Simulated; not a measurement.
# CaTiO3 (I4/mcm): band gap by G0W0 on LDA, part 2 of 2

Aim: the quasiparticle gap of CaTiO3 (I4/mcm), starting from LDA.

LDA, then G0W0 on it, plane waves, PAW. Known limits of the many-body steps: finite bands, screening cutoff and k mesh; no spin-orbit coupling in G0W0.

So far. Step 2 (Bands along the symmetry lines): Over mesh and path the gap is 1.864 eV, from k = (0.000, 0.000, 0.100) to k = Γ. The least direct gap found is 1.868 eV, at k = Γ. On the 6×6×6 mesh alone the same run gives 1.868 eV, so that mesh misses an edge of LDA: 1.868 − 1.864 = +0.004 eV.

In doubt: masses and optical values from hybrid runs of this build are listed as unsure (in some of the runs), which bears on the screening that GW takes from such a start.

## Step 3: The quasiparticle correction

G0W0 replaces the xc potential by a self-energy built once from the orbitals of the start. Levels are corrected in the window of bands that the input names, at points of the mesh.

This step: G0W0 on LDA, plane waves, PAW.

The input, input.yaml:

```yaml
crystal:
  lattice:
    - [-2.7492, 2.7492, 3.8914]
    - [2.7492, -2.7492, 3.8914]
    - [2.7492, 2.7492, -3.8914]
  atoms:
    - { symbol: Ca, position: [0.75, 0.25, 0.5] }
    - { symbol: Ca, position: [0.25, 0.75, 0.5] }
    - { symbol: Ti, position: [0.0, 0.0, 0.0] }
    - { symbol: Ti, position: [0.5, 0.5, 0.0] }
    - { symbol: O, position: [0.25, 0.25, 0.0] }
    - { symbol: O, position: [0.75, 0.75, 0.0] }
    - { symbol: O, position: [0.7284, 0.2284, 0.9568] }
    - { symbol: O, position: [0.2284, 0.2716, 0.5] }
    - { symbol: O, position: [0.2716, 0.7716, 0.0432] }
    - { symbol: O, position: [0.7716, 0.7284, 0.5] }
kpoints:
  mp_grid: { grid: [4, 4, 4] }
hamiltonian:
  xc: lda
  pseudopotentials: { kind: paw, source: dft }
scf:
  occupations: { method: fixed }
gw:
  n_empty_bands: 1978
  ecut_chi: 380
  qp_bands: [v3, c3]
  qp_kpoints: band_edges
  screening: { model: contour_deformation }
```

Launch:

```console
$ dft run input.yaml --threads 4 --pin off --max-ram 138240MiB --backend cuda --events-out ev --progress --plain --runs-dir out --devices 1 --max-vram 26GiB
```

Numbers of over 12 decimals in the logs are rounded to 6 here.

The program printed:

```text
GPUs: using 1 of 1 available (devices: 1).
[...]
GPU FFT provider: cuFFT
GPU libraries: cuBLAS 13.8.2, cuFFT 12.4.0, cuSOLVER 12.3.4
Crystal: 10 atoms, lattice volume = 117.646 Å³
Basis set: ecut = 930 eV, 7631 PW (Γ)
Bands: 50, of which v1, the nominal top of the filled ones, is band 40 counted from 1 (39 counted from 0)
Symmetry: 16 space group operations
[...]
k-points: 13 of 64
[...]
GPU buffer pool allocated for 262144 grid points (all kernels)
[...]
SCF iter   1: F=—  HF=-11798.722981 eV  |F-HF|=—  |Δ(HF+E_count)|=         —  Δρ=8.84e-2  dr2=1.28e1  ethr=3.10e-3  ⟨swp⟩=7.2  Hψ=2688  notcnv=0  defer=78
[...]
SCF iter  10: F=-11794.691598 eV  HF=-11794.691598 eV  |F-HF|=8.48e-9  |Δ(HF+E_count)|=   6.77e-7  Δρ=5.38e-6  dr2=3.43e-8  ethr=1.25e-10  ⟨swp⟩=15.8  Hψ=3733  notcnv=0
SCF 1 converged in 10 iterations: F = -11794.691598 eV  dr2 = 3.43e-8
[...]
NSCF: frozen V_eff on 13 k-points
the band table was solved once the SCF had ended and its energy, with any forces and stress, was formed, with the checks that follow a solve (2466 applications of the Hamiltonian). They found nothing against the state; the energy, forces and stress were not computed again (output.eigenvalues in the input reference)
[...]
G₀W₀ screening: q 1/13
[... further progress lines ...]
[...]
SCF converged after 10 iterations
Free energy (F): -11794.691598 eV
[...]
Internal energy: -11794.691598 eV  (E = F + TS)
E sigma→0 (E₀):  -11794.691598 eV
Fermi energy:    8.549372 eV
[...]
--- Band table (eV; the first three rows and the last of 13) ---
  k-point 0: bands = [... 36 lower, 8.1424, 8.4248, 8.5494, 8.5494, 10.4062, 10.4062, 10.4122, 12.6660, ... 6 higher]
  k-point 1: bands = [... 36 lower, 7.8795, 7.9320, 7.9379, 8.5346, 10.4750, 11.4499, 11.4738, 12.5111, ... 6 higher]
  k-point 2: bands = [... 36 lower, 6.8610, 7.8437, 7.8576, 8.4969, 10.5566, 12.2832, 12.2962, 12.3013, ... 6 higher]
  k-point 12: bands = [... 36 lower, 6.8476, 7.8884, 7.8884, 8.4352, 10.5858, 12.2527, 12.2527, 12.4461, ... 6 higher]
--- G₀W₀: contour deformation, 7 samples at zero and on the imaginary axis and 1 off it, 64 q-points, 1978 empty bands' worth ---
  eigenvalues of the whole cell's RPA ε∞ on this k-mesh (on a slab, of 1 + 4πα/V) = 6.3863, 6.3863, 6.4224; static W/v taken at q = 0 is 0.156291
  bands read: the sum over 2018 bands ends inside a degenerate multiplet in 1 slot, whose members it reads at an even weight; the widest, k=12: bands 2018 to 2019 (counted from 1) at 1/2 each
  gw.qp_kpoints: band_edges: 12 of 13 stored k-points solved, in 1 pass; an edge of the gap read off the rows below is read off those points alone
    valence top: of the k-points left out ik 6 came nearest to being solved in a further pass, in band 40 (counted from 1, as in the quasiparticle table): it holds the edge there only if its correction is more favourable than any solved in that band by at least 0.501 eV; those differ by 0.026 eV
    conduction bottom: of the k-points left out ik 6 came nearest to being solved in a further pass, in band 41 (counted from 1, as in the quasiparticle table): it holds the edge there only if its correction is more favourable than any solved in that band by at least 0.948 eV; those differ by 0.100 eV
    ik  band        ε_KS         Σx   Σc(E_QP)       V_xc       Z   E_QP_lin       E_QP  E_QP is
     0    38      8.4248   -25.5258     4.0121   -20.8145  0.7074     7.7146     7.7257  root
     0    39      8.5494   -25.7258     3.9517   -21.0788  0.7081     7.8435     7.8541  root
     0    40      8.5494   -25.7258     3.9517   -21.0788  0.7081     7.8435     7.8541  root
     0    41     10.4062   -12.7397    -6.8578   -20.7085  0.7329    11.5423    11.5172  root
     0    42     10.4062   -12.7397    -6.8578   -20.7085  0.7329    11.5423    11.5172  root
     0    43     10.4122   -12.6098    -6.9568   -20.6965  0.7330    11.5685    11.5421  root
     1    38      7.9320   -26.0394     3.9077   -21.3984  0.7156     7.1870     7.1988  root
     1    39      7.9379   -25.9910     3.8877   -21.3731  0.7156     7.1961     7.2077  root
     1    40      8.5346   -25.7849     4.0276   -21.0521  0.7076     7.8184     7.8295  root
     1    41     10.4750   -12.7733    -7.0489   -20.9502  0.7301    11.6299    11.6031  root
     1    42     11.4499   -14.1462    -6.9561   -22.1129  0.7092    12.4855    12.4604  root
     1    43     11.4738   -14.1991    -6.9663   -22.1742  0.7082    12.5077    12.4826  root
     2    38      7.8437   -26.0029     3.9739   -21.2899  0.7147     7.0924     7.1047  root
     2    39      7.8576   -25.9789     3.9595   -21.2814  0.7148     7.1075     7.1197  root
     2    40      8.4969   -25.6898     4.0278   -20.9620  0.7074     7.7861     7.7971  root
     2    41     10.5566   -12.9435    -7.2068   -21.2848  0.7264    11.7193    11.6912  root
     2    42     12.2832   -14.8048    -7.7154   -23.5451  0.6860    13.3412    13.3081  root
     2    43     12.2962   -14.8085    -7.6089   -23.4089  0.6842    13.3192    13.2878  root
     3    38      8.1721   -25.3150     4.0429   -20.5710  0.7061     7.4594     7.4711  root
     3    39      8.1750   -25.2619     4.0391   -20.5259  0.7056     7.4666     7.4782  root
     3    40      8.3562   -25.6142     4.0545   -20.8504  0.7062     7.6354     7.6470  root
     3    41     10.9248   -13.1799    -7.0027   -21.2611  0.7228    12.0294    12.0033  root
     3    42     11.0170   -13.4226    -6.9038   -21.3822  0.7206    12.0979    12.0729  root
     3    43     11.0328   -13.4756    -6.9116   -21.4421  0.7198    12.1127    12.0876  root
     4    38      7.4449   -24.3726     4.0785   -19.6199  0.6979     6.7578     6.7707  root
     4    39      7.6002   -25.3686     3.9170   -20.7748  0.7070     6.9122     6.9235  root
     4    40      8.2716   -25.4692     4.0661   -20.6984  0.7055     7.5553     7.5670  root
     4    41     11.0806   -13.5809    -7.1300   -21.7795  0.7163    12.1759    12.1492  root
     4    42     12.0852   -14.1527    -7.5665   -22.7435  0.6931    13.1407    13.1095  root
     4    43     12.1016   -14.1770    -7.5222   -22.7234  0.6933    13.1570    13.1258  root
     5    38      7.6970   -24.9600     4.0632   -20.2123  0.7018     7.0003     7.0125  root
     5    39      7.9666   -25.2989     4.1407   -20.4434  0.7021     7.2391     7.2518  root
     5    40      7.9666   -25.2989     4.1407   -20.4434  0.7021     7.2391     7.2518  root
     5    41     11.8478   -13.5510    -7.6785   -22.2858  0.7003    12.9363    12.9042  root
     5    42     11.8478   -13.5510    -7.6785   -22.2858  0.7003    12.9363    12.9042  root
     5    43     11.9145   -13.5362    -7.5666   -22.1635  0.7008    13.0075    12.9752  root
     7    38      7.2556   -25.6755     3.8652   -21.0891  0.7141     6.5219     6.5344  root
     7    39      7.9130   -24.9072     4.0414   -20.1769  0.7029     7.2121     7.2241  root
     7    40      7.9130   -24.9072     4.0414   -20.1769  0.7029     7.2121     7.2241  root
     7    41     11.5428   -14.1668    -7.2622   -22.4637  0.7044    12.6053    12.5775  root
[...]
11    38      7.2804   -25.6548     3.8630   -21.0742  0.7138     6.5505     6.5629  root
    11    39      7.9160   -24.9711     4.0571   -20.2226  0.7027     7.2127     7.2247  root
    11    40      7.9232   -24.9197     4.0377   -20.1934  0.7030     7.2228     7.2347  root
    11    41     11.5132   -14.1652    -7.2347   -22.4342  0.7052    12.5750    12.5475  root
    11    42     11.5485   -14.2123    -7.2484   -22.4914  0.7040    12.6068    12.5793  root
    11    43     12.2661   -14.3432    -7.6665   -23.0290  0.6876    13.3182    13.2854  root
    12    38      7.8884   -25.9577     3.9595   -21.2635  0.7144     7.1417     7.1538  root
    12    39      7.8884   -25.9577     3.9595   -21.2635  0.7144     7.1417     7.1538  root
    12    40      8.4352   -25.6558     4.0548   -20.8971  0.7066     7.7201     7.7314  root
    12    41     10.5858   -12.9792    -7.2225   -21.3356  0.7256    11.7478    11.7197  root
    12    42     12.2527   -14.8210    -7.5850   -23.3959  0.6847    13.2733    13.2426  root
    12    43     12.2527   -14.8210    -7.5850   -23.3959  0.6847    13.2733    13.2426  root
```

Wall time 3.2 min (1 × NVIDIA H100 80GB HBM3 (shared by 3 runs) with 4 threads of AMD EPYC 7R13 (Zen 3), shared host); peak memory 12 GiB; 6 min of CPU time.

This step gave:

| Item | Value |
| --- | --- |
| bands summed | 2018 |
| RPA ε∞ on this mesh (eigenvalues) | 6.386, 6.386, 6.422 |
| plane waves in the screening matrix | 1989 |
| q-points in the mesh | 64 |
| G0W0 gap over the corrected points | 3.663 eV |
| k of the valence top | 0, 0, 0 |
| k of the conduction bottom | 0, 0, 0 |
| starting gap on the mesh | 1.857 eV |
| Z at the valence top | 0.7081 |
| Z at the conduction bottom | 0.7329 |
| least direct G0W0 gap over the corrected points | 3.663 eV |

Over 12 of 13 irreducible mesh points the G0W0 gap is 3.663 eV, direct, at k = Γ. The LDA gap of this run on the mesh is 1.857 eV. The two states that bound the G0W0 gap lie that far apart at the start, so the correction of the gap is 3.663 − 1.857 = +1.806 eV. The start of this run differs from the step before in mesh (6×6×6 and 4×4×4), files (soft_1 PAW and hard PAW) and plane-wave cutoff (420 eV and 930 eV).

Labels follow the order of the start: v1 is the top filled band, c1 the lowest empty one; levels that stay degenerate share a row, the window can cut a multiplet, doubted levels are not marked in this list, bands outside the window were not corrected, and the list may be a part of the corrected levels. Levels before and after the correction, in eV, zero at the valence-band top of each column:

|  | conduction bottom | valence top |
| --- | --- | --- |
| Kohn-Sham | 1.86 | 0.00 |
| G0W0 | 3.66 | 0.00 |

```csv
,level,occupation,energy (eV)
Kohn-Sham,Γ v3,2,-0.125
Kohn-Sham,Γ v2-v1,2,0.000
Kohn-Sham,Γ c1-c2,0,1.857
Kohn-Sham,Γ c3,0,1.863
G0W0,Γ v3,2,-0.128
G0W0,Γ v2-v1,2,0.000
G0W0,Γ c1-c2,0,3.663
G0W0,Γ c3,0,3.688
```

The parts of the quasiparticle energy for the two states that bound the G0W0 gap, in eV on the run's own scale (QP = start + Σx + Σc − Vxc, with Σc at the quasiparticle energy):

```
             edge  k  band   start       Σx      Σc      Vxc      Z      QP
      valence top  Γ    39   8.549  −25.726   3.952  −21.079  0.708   7.854
conduction bottom  Γ    41  10.406  −12.740  −6.858  −20.709  0.733  11.517
```

## Step 4: Side by side

Each gap is the least one over the points named; times are wall times on shared hosts, not benchmarks. A G0W0 time includes the run's own self-consistent start. Rows marked * are further runs, not shown as steps, whose inputs differ from the G0W0 step on the same start in the columns given; solver thresholds can differ too.

```
    level   mesh       files, cutoff  bands summed, screening                            points  gap (eV)            valence top  conduction bottom  least direct gap (eV)     time
      LDA  6×6×6  soft_1 PAW, 420 eV                        -                     mesh and path     1.864  (0.000, 0.000, 0.100)                  Γ                  1.868    5.5 s
G0W0@LDA*  4×4×4    hard PAW, 930 eV              348, 110 eV  12 of 13 irreducible mesh points     3.539                      Γ                  Γ                  3.539     30 s
G0W0@LDA*  4×4×4    hard PAW, 930 eV              739, 190 eV  12 of 13 irreducible mesh points     3.592                      Γ                  Γ                  3.592     70 s
G0W0@LDA*  4×4×4    hard PAW, 930 eV             1225, 270 eV  12 of 13 irreducible mesh points     3.633                      Γ                  Γ                  3.633  2.2 min
 G0W0@LDA  4×4×4    hard PAW, 930 eV             2018, 380 eV  12 of 13 irreducible mesh points     3.663                      Γ                  Γ                  3.663  3.2 min
G0W0@LDA*  6×6×6    hard PAW, 930 eV              348, 110 eV  29 of 30 irreducible mesh points     3.547                      Γ                  Γ                  3.547  4.5 min
```

## Step 5: Outcome

| Property | Result |
| --- | --- |
| LDA gap over mesh and path | 1.864 eV, from k = (0.000, 0.000, 0.100) to k = Γ |
| G0W0@LDA gap over 12 of 13 irreducible mesh points | 3.663 eV, direct, at k = Γ |
| estimated limit in bands and cutoff, on this mesh | 3.709 eV |
| GW settings | 4×4×4 mesh, 1978 empty bands, screening to 380 eV, hard PAW files |
| known limits | finite bands, screening cutoff and k mesh; no spin-orbit coupling in G0W0 |

**Reading.** Over 12 of 13 irreducible mesh points the G0W0 gap is 3.663 eV, direct, at k = Γ. The LDA gap of this run on the mesh is 1.857 eV. The two states that bound the G0W0 gap lie that far apart at the start, so the correction of the gap is 3.663 − 1.857 = +1.806 eV. The valence state moves by 7.854 − 8.549 = −0.695 eV and the conduction state by 11.517 − 10.406 = +1.111 eV, on the run's own scale; with 348 bands the edge states move by −0.113 and +1.569 eV, so the split between the edges depends on the bands and cutoff. Over mesh and path, LDA puts the valence top at k = (0.000, 0.000, 0.100), which is no corrected point. The start's gap on the mesh of the G0W0 run, 1.857 eV, is no wider than the 1.864 eV found there (the runs differ in mesh (6×6×6 and 4×4×4), files (soft_1 PAW and hard PAW) and plane-wave cutoff (420 eV and 930 eV)), so it is not shown that this mesh misses an edge. Levels at other points were not corrected, so a lower G0W0 gap elsewhere in the zone is not ruled out. From 348 bands and 110 eV to 2018 bands and 380 eV the gap moves by 3.663 − 3.539 = +0.124 eV (rung by rung 3.539, 3.592, 3.633, 3.663 eV); bands and screening cutoff rise together, so their parts are not told apart. A line in one over the bands through the two highest rungs gives 3.663 + (3.663 − 3.633) × 1225 / (2018 − 1225) = 3.709 eV, and through the pair below 3.633 + (3.633 − 3.592) × 739 / (1225 − 739) = 3.695 eV. The two agree within 0.03 eV and the same two states bound the gap in each rung, so 3.709 eV is taken as an estimate of the limit on this mesh. With the 6×6×6 mesh in place of the 4×4×4 mesh and all else as in the G0W0@LDA row with 348 bands, the gap differs by 3.547 − 3.539 = +0.008 eV, and that of the start by 1.860 − 1.857 = +0.003 eV. G0W0 on other starts in this series, not shown as steps and not all at these settings: 3.909 eV on HSE06 (4×4×4, hard PAW, 739 bands, 190 eV) and 4.177 eV on PBE0 (4×4×4, hard PAW, 739 bands, 190 eV). The G0W0 runs are scalar-relativistic. G0W0 is shown with one set of atomic data (hard PAW), so the error from the files is not known here.

[Paths, hosts, dates, memory and timing lines, banners, echoed tables and standing remarks are left out of the program output.]

[Logs are printed without paths, hosts, clocks, repeated set-up lines and the standing remarks that a program may print on its own settings, such as how far it seeks lower states.]

[Runs of the session that timed out or met a known fault of the program may be left out.]

[Cells called generated may have been cut or substituted from an entry of the Crystallography Open Database or the Materials Project.]

[Hosts, paths, dates, database ids (printed as entryN), source tags and the programs' standing remarks are cut or masked in the printed files.]

[Where an RPA ε∞ is given, it is that of the G0W0 mesh and is not shown converged in it. Names of k-points follow the symmetry that the program found, which can be lower than the space group named. Band edges on a path are those of the sampled points; other points can move an edge, and change direct to indirect where valleys lie close.]

[Hybrid gaps are those of their k-mesh and are not shown converged in it.]
